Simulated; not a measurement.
## Quasiparticle gap of GeAs (layers cut from the bulk crystal)

Aim: the quasiparticle gap of GeAs (layers cut from the bulk crystal), starting from PBE.

Program: an electronic-structure code. Level of theory: PBE, then G0W0 on it, plane waves, PAW. Results are calculated unless marked as measured.

### Step 1. The starting structure

The cell holds 12 atoms: 6 As and 6 Ge. Cell: a = 3.788 Å, b = 11.203 Å, c = 37.200 Å, α = 90.0°, β = 90.0°, γ = 80.3°. It derives from GeAs. Vacuum lies along c.

The start is a generated structure, not a measured one. At the settings of the band run the largest force is still 0.11 eV/Å. The Coulomb interaction is cut off across the vacuum.

### Step 2. Relaxation

Gaps follow bond lengths, so the structure is brought to rest first.

This step: DFT, PBE-D3(BJ), plane waves, PAW; PAW set soft_1.

Contents of input.yaml:

```yaml
crystal:
  lattice:
    - [3.7876454951, 0.0, 0.0]
    - [1.8836007028, 11.0434053569, 0.0]
    - [0.0, 0.0, 37.2]
  atoms:
    - { symbol: As, position: [0.33767838, 0.32425836, 0.4327270648] }
    - { symbol: As, position: [0.68247534, 0.63570067, 0.4505678312] }
    - { symbol: As, position: [0.99231659, 0.01172938, 0.4522589354] }
    - { symbol: Ge, position: [0.79047176, 0.41896745, 0.4640490127] }
    - { symbol: Ge, position: [0.42840749, 0.14100279, 0.4699865656] }
    - { symbol: Ge, position: [0.16318265, 0.67468148, 0.4915398305] }
    - { symbol: Ge, position: [0.05414, 0.88996303, 0.5084601695] }
    - { symbol: Ge, position: [0.78891515, 0.42364172, 0.5300134344] }
    - { symbol: Ge, position: [0.42685088, 0.14567706, 0.5359509873] }
    - { symbol: As, position: [0.22500606, 0.55291512, 0.5477410646] }
    - { symbol: As, position: [0.53484731, 0.92894384, 0.5494321688] }
    - { symbol: As, position: [0.87964427, 0.24038614, 0.5672729352] }
  periodic: [true, true, false]
kpoints:
  mp_grid: { grid: [6, 2, 1] }
hamiltonian:
  xc: pbe
  dispersion: d3bj
  pseudopotentials: { kind: paw, paw: { folder: soft_1 } }
scf:
  occupations: { method: fermi_dirac, width: 0.02 }
relax:
  f_tol: 0.01
  max_steps: 100
  cell: {}
output:
  write_density: true
  write_potential: true
  elf: true
  volumetric_format: npy
```

Run with:

```sh
dft run input.yaml --threads 4 --pin off --max-ram 17510MiB --backend cpu --events-out ev --progress --plain --runs-dir out
```

Numbers of over 12 decimals in the logs are rounded to 6 here.

Log:

```text
Engine: dft, x86_64-unknown-linux-gnu
Pseudopotentials: kind: paw
Pseudopotential: As, paw, valence charge 15, recommended cutoff 420 eV (normal), soft_1/As.paw
Pseudopotential: Ge, paw, valence charge 14, recommended cutoff 420 eV (normal), soft_1/Ge.paw
Functional definition: PBE
  parameter kappa = 0.804
  parameter beta = 0.066725
  exchange = pbe_x(kappa = kappa, mu = beta*pi^2/3)
  correlation = pbe_c(beta = beta)
Crystal: 12 atoms, lattice volume = 1556.020 Å³
Basis set: ecut = 420 eV, 30503 PW (Γ), exchange–correlation on 54×150×500 points (8 copies of the dense FFT grid, shifted against one another)
Bands: 105, of which v1, the nominal top of the filled ones, is band 87 counted from 1 (86 counted from 0)
Symmetry: 2 space group operations
Space group: P-1 (ITA 2), of the structure as read, at distance tolerance 1.2e-4 Å
k-points: 8 of 12
Non-local potential: As, projectors of the file, l = 0: 2, l = 1: 2, l = 2: 3, l = 3: 1
Non-local potential: Ge, projectors of the file, l = 0: 2, l = 1: 2, l = 2: 3, l = 3: 1
PAW form: soft (Blöchl's): semilocal exchange-correlation on the pseudo side does not see the compensation charge
PAW one-centre angular grid: As, 590 points (default); XC on 64 Gauss nodes
PAW one-centre angular grid: Ge, 590 points (default); XC on 64 Gauss nodes
Initial density: superposition of atomic densities (neutral atoms: chi_scale 0, normalization atom)
Initial wavefunctions: pseudopotential atomic-orbital guess
Functional: x = pbe(κ = 0.804, μ = 0.219515), c = pbe(β = 0.066725)
iter 1 solved again at ethr=1.55e-3 eV; its pass at ethr=3.10e-3 eV (dr2=2.69e0 eV) is discarded
SCF iter   1: F=—  HF=-54910.413674 eV  |F-HF|=—  |Δ(HF+E_count)|=         —  Δρ=1.37e-2  dr2=2.67e0  ethr=1.55e-3  ⟨swp⟩=4.2  Hψ=4632  notcnv=0
preconditioner: auto → Resta (q_TF=auto, 1.894 Å⁻¹)  ε∞=1.6  [insulator: Δε(μ)=1.513 eV  Ē_g=9.098 eV  σ=0.020 eV  W_gap=1.00  n_scr=172 (ndim 8)  ℏωp=6.9 eV  f_vac=0.783  D(μ)=0.00/eV (n_scr^D=0)  ε∞_Penn≈1.6  vacuum switching on, ρ_ref=6.0e-3 e/Å³]
SCF iter   2: F=—  HF=-54910.060202 eV  |F-HF|=—  |Δ(HF+E_count)|=   3.53e-1  Δρ=7.12e-3  dr2=5.94e-1  ethr=1.54e-3  ⟨swp⟩=3.6  Hψ=1537  notcnv=0  defer=27
SCF iter   3: F=—  HF=-54910.067284 eV  |F-HF|=—  |Δ(HF+E_count)|=   7.08e-3  Δρ=1.99e-3  dr2=3.26e-1  ethr=3.41e-4  ⟨swp⟩=3.9  Hψ=1368  notcnv=0  defer=65
SCF iter   4: F=—  HF=-54910.014784 eV  |F-HF|=—  |Δ(HF+E_count)|=   5.25e-2  Δρ=7.28e-4  dr2=3.75e-2  ethr=1.87e-4  ⟨swp⟩=4.0  Hψ=1122  notcnv=0  defer=92
SCF iter   5: F=—  HF=-54910.009710 eV  |F-HF|=—  |Δ(HF+E_count)|=   5.07e-3  Δρ=3.29e-4  dr2=2.43e-3  ethr=2.16e-5  ⟨swp⟩=3.4  Hψ=1232  notcnv=0  defer=92
SCF iter   6: F=—  HF=-54910.010039 eV  |F-HF|=—  |Δ(HF+E_count)|=   3.29e-4  Δρ=1.67e-4  dr2=7.01e-4  ethr=1.40e-6  ⟨swp⟩=3.0  Hψ=1148  notcnv=0  defer=92
SCF iter   7: F=—  HF=-54910.010129 eV  |F-HF|=—  |Δ(HF+E_count)|=   9.04e-5  Δρ=6.24e-5  dr2=6.47e-5  ethr=4.03e-7  ⟨swp⟩=2.9  Hψ=986  notcnv=0  defer=92
SCF iter   8: F=—  HF=-54910.009875 eV  |F-HF|=—  |Δ(HF+E_count)|=   2.54e-4  Δρ=2.14e-5  dr2=7.91e-6  ethr=3.72e-8  ⟨swp⟩=3.1  Hψ=1274  notcnv=0  defer=92
SCF iter   9: F=—  HF=-54910.009884 eV  |F-HF|=—  |Δ(HF+E_count)|=   9.23e-6  Δρ=6.47e-6  dr2=1.02e-6  ethr=4.55e-9  ⟨swp⟩=3.1  Hψ=1206  notcnv=0  defer=92
SCF iter  10: F=—  HF=-54910.009885 eV  |F-HF|=—  |Δ(HF+E_count)|=   1.05e-6  Δρ=3.20e-6  dr2=4.51e-7  ethr=5.84e-10  ⟨swp⟩=2.9  Hψ=1113  notcnv=0  defer=92
SCF iter  11: F=-54910.009885 eV  HF=-54910.009885 eV  |F-HF|=1.83e-8  |Δ(HF+E_count)|=   8.61e-8  Δρ=1.15e-6  dr2=1.72e-8  ethr=5.75e-11  ⟨swp⟩=10.5  Hψ=6461  notcnv=0
SCF 1 converged in 11 iterations: F = -54910.009885 eV  dr2 = 1.72e-8
  greatest PAW one-centre occupation: 0.999 electrons in one spin orbital (limit 2), on the As atom at site 10 (counted from 0), in its partial waves of l = 2
relax step   1: F+E_penalty+E_count = -54910.00988507 eV  Δ(F+E_penalty+E_count) = +0.000e0 eV  max|allowed force component| = 2.449e-1 eV/Å  Δτ_max = 0.0000 Å  P = +0.010 N/m  Ω = 1556.020 Å³  fix = [c, alpha, beta]  reactions: c +0.000 N/m; alpha +0.000, beta +0.000 N/m/rad  (11 SCF iters, dr2 threshold 1.00e-7 eV, accepted)
[...]
relax step   2: F+E_penalty+E_count = -54910.02048207 eV  Δ(F+E_penalty+E_count) = -1.060e-2 eV  max|allowed force component| = 2.404e-1 eV/Å  Δτ_max = 0.0799 Å  P = -0.005 N/m  Ω = 1527.539 Å³  energy of the carried Pulay correction = +9.952e-4 eV  fix = [c, alpha, beta]  reactions: c +0.000 N/m; alpha +0.000, beta -0.000 N/m/rad  (7 SCF iters, dr2 threshold 1.20e-6 eV, accepted)
[...]
relax step   3: F+E_penalty+E_count = -54910.04029040 eV  Δ(F+E_penalty+E_count) = -1.981e-2 eV  max|allowed force component| = 2.510e-2 eV/Å  Δτ_max = 0.0358 Å  P = -0.025 N/m  Ω = 1539.326 Å³  energy of the carried Pulay correction = +5.811e-4 eV  fix = [c, alpha, beta]  reactions: c -0.000 N/m; alpha -0.000, beta +0.000 N/m/rad  (7 SCF iters, dr2 threshold 1.20e-6 eV, accepted)
[...]
relax step   4: F+E_penalty+E_count = -54910.04072792 eV  Δ(F+E_penalty+E_count) = -4.375e-4 eV  max|allowed force component| = 1.566e-2 eV/Å  Δτ_max = 0.0099 Å  P = -0.004 N/m  Ω = 1537.570 Å³  energy of the carried Pulay correction = +6.426e-4 eV  fix = [c, alpha, beta]  reactions: c -0.000 N/m; alpha -0.000, beta -0.000 N/m/rad  (7 SCF iters, dr2 threshold 3.94e-8 eV, accepted)
[...]
relax step   5: F+E_penalty+E_count = -54910.04079069 eV  Δ(F+E_penalty+E_count) = -6.277e-5 eV  max|allowed force component| = 2.794e-3 eV/Å  Δτ_max = 0.0034 Å  P = +0.001 N/m  Ω = 1537.509 Å³  energy of the carried Pulay correction = +6.447e-4 eV  fix = [c, alpha, beta]  reactions: c -0.000 N/m; alpha +0.000, beta +0.000 N/m/rad  (6 SCF iters, dr2 threshold 1.53e-8 eV, accepted)
[...]
relax step   6: F+E_penalty+E_count = -54910.04019245 eV  Δ(F+E_penalty+E_count) = +5.982e-4 eV  max|allowed force component| = 2.812e-3 eV/Å  Δτ_max = 0.0000 Å  P = -0.000 N/m  Ω = 1537.509 Å³  fix = [c, alpha, beta]  reactions: c +0.000 N/m; alpha -0.000, beta +0.000 N/m/rad  stress off target by 1.57e-3 N/m on what of the cell is left free  SCF on the basis re-selected at this cell (its energy is not comparable with the rows above)  (6 SCF iters)
basis re-selected at this cell: Δ(F+E_penalty+E_count) = +5.982e-4 eV, ΔP = -0.002 N/m vs the last step (what re-selecting the basis moved, of the pressure what is left beyond the Pulay correction that the steps carried, after the strain that the cell walked since its last selection, with what the two solves' SCF thresholds leave and, on support functions, any second-order correction that the steps lacked; it is no m [...]
WARN: The output density's exchange-correlation potential varies sharply where the density is thin. Do not read a vacuum level from v_tot or v_xc, or from such a field of the output density. On a cell that repeats whose density bears no net charge and no dipole along the vacuum's axis use v_es (v_loc + v_h of the components); under efield.dipole_correction with no amplitude use v_es + v_field, which holds any externa [...]
SCF converged after 6 iterations
Free energy (F): -54910.040192 eV
Harris-Foulkes:  -54910.040192 eV  (|F-HF|=5.02e-10)
Internal energy: -54910.040192 eV  (E = F + TS)
E sigma→0 (E₀):  -54910.040192 eV
Fermi energy:    -4.418272 eV
--- Per-component energies (eV) ---
  E_band       = -4723.089144
  E_kinetic    = 1134.390461
  E_local      = -512200.023717  (includes V_loc(G=0)·N_el)
  E_nonlocal   = -1052.322907
  E_hartree    = 255322.194568
  E_xc         = -848.568044
  E_vxc        = -827.558006  (∫ρ·V_xc dr)
  E_paw        = -24160.209143  (= ΣΔE_a)
  E_vpaw       = -2421.963734  (= ΣTr[D̂ρ^β])
  E_aug_tail   = 0.000048  (compensation charges beyond the density's cutoff)
  E_ewald      = 226897.318292
  E_disp       = -2.819750  (pairwise vdW)
  E_smearing   = -0.000000  (= −TS)
  E_closure    = -0.000000  (closes the sum)
  Σ components = -54910.040192   (vs F -54910.040192, Δ=0.00e0)
--- Forces (eV/Å), atoms counted from 1 ---
  atom   1  As    -0.00071362    -0.00178084    -0.00062785
  atom   2  As    -0.00011628     0.00027383     0.00016117
  atom   3  As     0.00058115    -0.00135570     0.00103963
  atom   4  Ge     0.00047758    -0.00152054     0.00281170
  atom   5  Ge    -0.00056478     0.00211504    -0.00147937
  atom   6  Ge     0.00018148    -0.00113273    -0.00025652
  atom   7  Ge    -0.00018148     0.00113273     0.00025652
  atom   8  Ge     0.00056478    -0.00211504     0.00147937
  atom   9  Ge    -0.00047758     0.00152054    -0.00281170
  atom  10  As    -0.00058115     0.00135570    -0.00103963
  atom  11  As     0.00011628    -0.00027383    -0.00016117
  atom  12  As     0.00071362     0.00178084     0.00062785
  max |Σ_I F_I| component: 2.17e-19 eV/Å
--- 2D stress c σ (N/m, compression-positive) ---
        0.000946       0.000861      -0.000000
        0.000861      -0.001275       0.000000
       -0.000000       0.000000      -0.000000
  P = ½ c Tr σ = -0.0002 N/m
--- Band table (eV; the first three rows and the last of 8) ---
  k-point 0: bands = [... 83 lower, -5.7486, -5.6708, -5.5547, -5.4732, -3.6729, -3.6587, -3.4316, -3.1121, ... 14 higher]
  k-point 1: bands = [... 83 lower, -5.6566, -5.4891, -5.3806, -5.1533, -3.6358, -3.5838, -3.3944, -3.0992, ... 14 higher]
  k-point 2: bands = [... 83 lower, -6.2004, -5.9431, -5.7812, -5.5367, -2.9690, -2.7760, -2.5634, -2.5029, ... 14 higher]
  k-point 7: bands = [... 83 lower, -6.6467, -6.5803, -6.1725, -6.1332, -3.5817, -3.3562, -3.2852, -2.6588, ... 14 higher]
  ° read free of the cell's end (the report's vacuum.weakly_bound_levels)
--- Relaxed structure (5 steps of the walk, 5 accepted, 1 SCFs on fresh bases) ---
  F+E_penalty+E_count = -54910.04019245 eV   max|allowed force component| = 2.812e-3 eV/Å   (the final SCF, on the basis selected at the relaxed cell)
  cell:  # Å, volume = 1537.5088 Å³
    - [3.776997, 0.00146515, 0]
    - [1.882577, 10.943521, 0]
    - [0, 0, 37.2]
  atoms:
    - { symbol: As, position: [0.337793, 0.324024, 0.431627] }
    - { symbol: As, position: [0.680363, 0.638498, 0.449643] }
    - { symbol: As, position: [0.995392, 0.00861207, 0.451658] }
    - { symbol: Ge, position: [0.790000, 0.419431, 0.463744] }
    - { symbol: Ge, position: [0.429543, 0.140549, 0.469851] }
    - { symbol: Ge, position: [0.162613, 0.674243, 0.491336] }
    - { symbol: Ge, position: [0.054710, 0.890402, 0.508664] }
    - { symbol: Ge, position: [0.787780, 0.424095, 0.530149] }
    - { symbol: Ge, position: [0.427323, 0.145214, 0.536256] }
    - { symbol: As, position: [0.221931, 0.556032, 0.548342] }
    - { symbol: As, position: [0.536960, 0.926147, 0.550357] }
    - { symbol: As, position: [0.879529, 0.240621, 0.568373] }
```

The job ended after 2 min (4 threads of Intel Xeon Platinum 8488C (Sapphire Rapids), shared host; peak memory 3.9 GiB).

Step by step:

```tsv
step	energy less that of the first step (eV)	largest force component (eV/Å)	volume (Å³)
1	0.0000	0.2449	1556.02
2	-0.0106	0.2404	1527.54
3	-0.0304	0.0251	1539.33
4	-0.0308	0.0157	1537.57
5	-0.0309	0.0028	1537.51
6*	-0.0303	0.0028	1537.51
```

Relaxation steps marked * repeat the geometry before them on a plane-wave basis chosen anew for their cell, so energy and pressure can jump there.

Forces are held to the 2 operations that the run works with; a distortion that breaks them can't arise in this run.

```tsv
cell as run	before	after	change
a (Å)	3.788	3.777	-0.3 %
b (Å)	11.203	11.104	-0.9 %
γ (°)	80.32	80.22	-0.1 %
```

The atoms that moved most (Å, along periodic axes as changes of fractional coordinates times the final cell, across vacuum about the mean position):

```tsv
atom	dx	dy	dz	length
As11	0.003	-0.031	0.034	0.046
As2	-0.003	0.031	-0.034	0.046
As10	-0.006	0.034	0.022	0.041
As3	0.006	-0.034	-0.022	0.041
As12	0.000	0.003	0.041	0.041
As1	0.000	-0.003	-0.041	0.041
Ge9	0.001	-0.005	0.011	0.012
Ge4	-0.001	0.005	-0.011	0.012
```

### Step 3. Bands along the symmetry lines

Levels along a band path, at the cheap level, show where the edges lie and whether the meshes to come will hold them.

This step: DFT, PBE, plane waves, PAW; PAW set soft_1.

The cell differs from the one that the last finished run ended in (c 37.200 → 33.400 Å).

Contents of input.yaml:

```yaml
crystal:
  lattice:
    - [3.7769967019, 0.001465152, 0.0]
    - [1.8825768988, 10.9435206287, 0.0]
    - [0.0, 0.0, 33.4]
  atoms:
    - { symbol: As, position: [0.3377932752, 0.3240235495, 0.4238477676] }
    - { symbol: As, position: [0.6803630536, 0.6384978353, 0.4439138007] }
    - { symbol: As, position: [0.9953920771, 0.0086120656, 0.4461584969] }
    - { symbol: Ge, position: [0.7899995234, 0.4194309707, 0.4596190382] }
    - { symbol: Ge, position: [0.4295426329, 0.1405492731, 0.4664212693] }
    - { symbol: Ge, position: [0.1626127638, 0.6742427213, 0.4903504777] }
    - { symbol: Ge, position: [0.0547098829, 0.8904017854, 0.5096495223] }
    - { symbol: Ge, position: [0.7877800137, 0.4240952335, 0.5335787307] }
    - { symbol: Ge, position: [0.4273231233, 0.145213536, 0.5403809618] }
    - { symbol: As, position: [0.2219305696, 0.556032441, 0.5538415031] }
    - { symbol: As, position: [0.5369595931, 0.9261466714, 0.5560861993] }
    - { symbol: As, position: [0.8795293714, 0.2406209572, 0.5761522324] }
  periodic: [true, true, false]
kpoints:
  mp_grid: { grid: [6, 2, 1] }
  band_path:
    path: [[0, 0, 0], [0.5, 0, 0], [0.5, 0.5, 0], [0, 0.5, 0], [0, 0, 0]]
    npoints: 10
hamiltonian:
  xc: pbe
  pseudopotentials: { kind: paw, paw: { folder: soft_1 } }
scf:
  occupations: { method: fermi_dirac, width: 0.02 }
  n_extra_bands: 8
output:
  eigenvalues: true
  forces: true
  stress: true
  write_density: true
  write_potential: true
  elf: true
  volumetric_format: npy
```

Log:

```text
[...]
Crystal: 12 atoms, lattice volume = 1380.451 Å³
Basis set: ecut = 420 eV, 27097 PW (Γ), exchange–correlation on 54×150×450 points (8 copies of the dense FFT grid, shifted against one another)
Bands: 95, of which v1, the nominal top of the filled ones, is band 87 counted from 1 (86 counted from 0)
Symmetry: 2 space group operations
[...]
k-points: 8 of 12
[...]
SCF iter  11: F=-54907.220454 eV  HF=-54907.220454 eV  |F-HF|=5.24e-9  |Δ(HF+E_count)|=   4.71e-8  Δρ=7.99e-7  dr2=1.39e-8  ethr=5.75e-11  ⟨swp⟩=11.0  Hψ=5124  notcnv=0
SCF 1 converged in 11 iterations: F = -54907.220454 eV  dr2 = 1.39e-8
[...]
NSCF: frozen V_eff on 41 k-points
SCF converged after 11 iterations
Free energy (F): -54907.220454 eV
[...]
Internal energy: -54907.220454 eV  (E = F + TS)
E sigma→0 (E₀):  -54907.220454 eV
Fermi energy:    -4.418245 eV
[...]
--- Forces (eV/Å), atoms counted from 1 ---
  atom   1  As    -0.00070994    -0.00323154    -0.10824934
  atom   2  As    -0.00012732     0.00893372    -0.08327623
  atom   3  As     0.00058067    -0.00822811    -0.08779332
  atom   4  Ge     0.00046774     0.01252422    -0.06317906
  atom   5  Ge    -0.00055407    -0.01809491    -0.06376577
  atom   6  Ge     0.00017954    -0.00522929    -0.01747593
  atom   7  Ge    -0.00017954     0.00522929     0.01747593
  atom   8  Ge     0.00055407     0.01809491     0.06376577
  atom   9  Ge    -0.00046774    -0.01252422     0.06317906
  atom  10  As    -0.00058067     0.00822811     0.08779332
  atom  11  As     0.00012732    -0.00893372     0.08327623
  atom  12  As     0.00070994     0.00323154     0.10824934
  max |Σ_I F_I| component: 5.55e-17 eV/Å
--- 2D stress c σ (N/m, compression-positive) ---
        1.160935       0.000871       0.000000
        0.000871       1.156224       0.000000
        0.000000       0.000000       0.000000
  P = ½ c Tr σ = 1.1586 N/m
--- Band table (eV; the first three rows and the last of 8) ---
  k-point 0: bands = [... 83 lower, -5.7486, -5.6707, -5.5547, -5.4732, -3.6729, -3.6587, -3.4316, -3.1121, ... 4 higher]
  k-point 1: bands = [... 83 lower, -5.6566, -5.4891, -5.3806, -5.1532, -3.6357, -3.5838, -3.3944, -3.0992, ... 4 higher]
  k-point 2: bands = [... 83 lower, -6.2004, -5.9431, -5.7812, -5.5366, -2.9690, -2.7760, -2.5634, -2.5029, ... 4 higher]
  k-point 7: bands = [... 83 lower, -6.6467, -6.5803, -6.1725, -6.1332, -3.5817, -3.3561, -3.2851, -2.6587, ... 4 higher]
```

Elapsed: 51 s, on 4 threads; peak memory 4.6 GiB.

This step gave:

```
filled bands                    : 87
gap                             : 1.480 eV
valence top at                  : Y
conduction bottom at            : Γ
least direct gap                : 1.517 eV
cell height                     : 33.4 Å
thickness between outer atoms   : 5.087 Å
ionisation potential (top face) : 5.153 eV
electron affinity (top face)    : 3.673 eV
```

The gap is indirect, with the least direct gap 0.04 eV higher.

The electronic bands at the labelled points (eV, zero at the top of the highest nominally filled band):

```tsv
point	band 84	band 85	band 86	band 87	band 88	band 89	band 90	band 91
Γ	-0.60	-0.52	-0.40	-0.32	1.48	1.49	1.72	2.04
halfway	-1.17	-1.02	-0.85	-0.59	2.06	2.26	2.33	2.60
X	-1.49	-1.43	-1.02	-0.98	1.57	1.80	1.87	2.49
halfway	-1.55	-1.50	-0.99	-0.98	1.62	1.73	1.87	2.55
S	-1.49	-1.43	-1.02	-0.98	1.57	1.80	1.87	2.49
halfway	-1.23	-1.06	-0.80	-0.55	1.88	1.96	2.23	2.65
Y	-0.50	-0.34	-0.23	0.00	1.52	1.57	1.76	2.05
halfway	-0.52	-0.51	-0.28	-0.21	1.55	1.61	1.86	2.02
Γ	-0.60	-0.52	-0.40	-0.32	1.48	1.49	1.72	2.04
```

Electrostatic potential energy in the ca plane at fractional y = 0.141, with atoms of Ge within 0.2 Å of it. With pseudopotentials it is smooth inside the atoms' cores, unlike the true potential.

Ten even steps from '0' (-26 eV) to '9' (0 eV), each cell a mean:
```
99999999999988899999998766789999999999999999
99999999999988888999888777889999999999999999
99999999999987667888766778899999999999999999
99999999999873102676201378999999999999999999
99999999999840000463000048999999999999999999
99999999999730110262011037999999999999999999
99999999999840000463000058999999999999999999
99999999999873113786311478999999999999999999
99999999999987667888766778899999999999999999
99999999999988889999988777789999999999999999
```
Columns run along c (16.0 Å, from fractional 0.31 to 0.79 of the cell; values clipped at the 3rd and 97th percentile), rows up along a (3.8 Å). Atoms in or near the plane, at fractional coordinates: Ge at (0.47, 0.43), Ge at (0.54, 0.43).

Valence density in the ca plane at fractional y = 0.141, with atoms of Ge within 0.2 Å of it. It is the smooth field of the valence electrons, not physical close to the nuclei.

Ten steps, logarithmic in the rise over the least value, from '0' (0 e/Å³) to '9' (33 e/Å³), each cell a mean:
```
00000000000000000000000000000000111100000000
00000000000000000000000000000001111000000000
00000000000000000000001110000111110000000000
00000000000000000000012321111232110000000000
00000000000000000000014873112586210000000000
00000000000000000000026995212798310000000000
00000000000000000000014773112576210000000000
00000000000000000000012221111222110000000000
00000000000000000000001110000111110000000000
00000000000000000000000000000001111000000000
```
Columns run along c (16.0 Å, from fractional 0.21 to 0.69 of the cell), rows up along a (3.8 Å). Atoms in or near the plane, at fractional coordinates: Ge at (0.47, 0.43), Ge at (0.54, 0.43).

[end of part 1 of 2]

[Paths, hosts, dates, memory and timing lines, banners, echoed tables and standing remarks are left out of the program output.]

[Logs are printed without paths, hosts, clocks, repeated set-up lines and the standing remarks that a program may print on its own settings, such as how far it seeks lower states.]

[Runs of the session that timed out or met a known fault of the program may be left out.]

[Cells called generated may have been cut or substituted from an entry of the Crystallography Open Database or the Materials Project.]

[Hosts, paths, dates, database ids (printed as entryN), source tags and the programs' standing remarks are cut or masked in the printed files.]
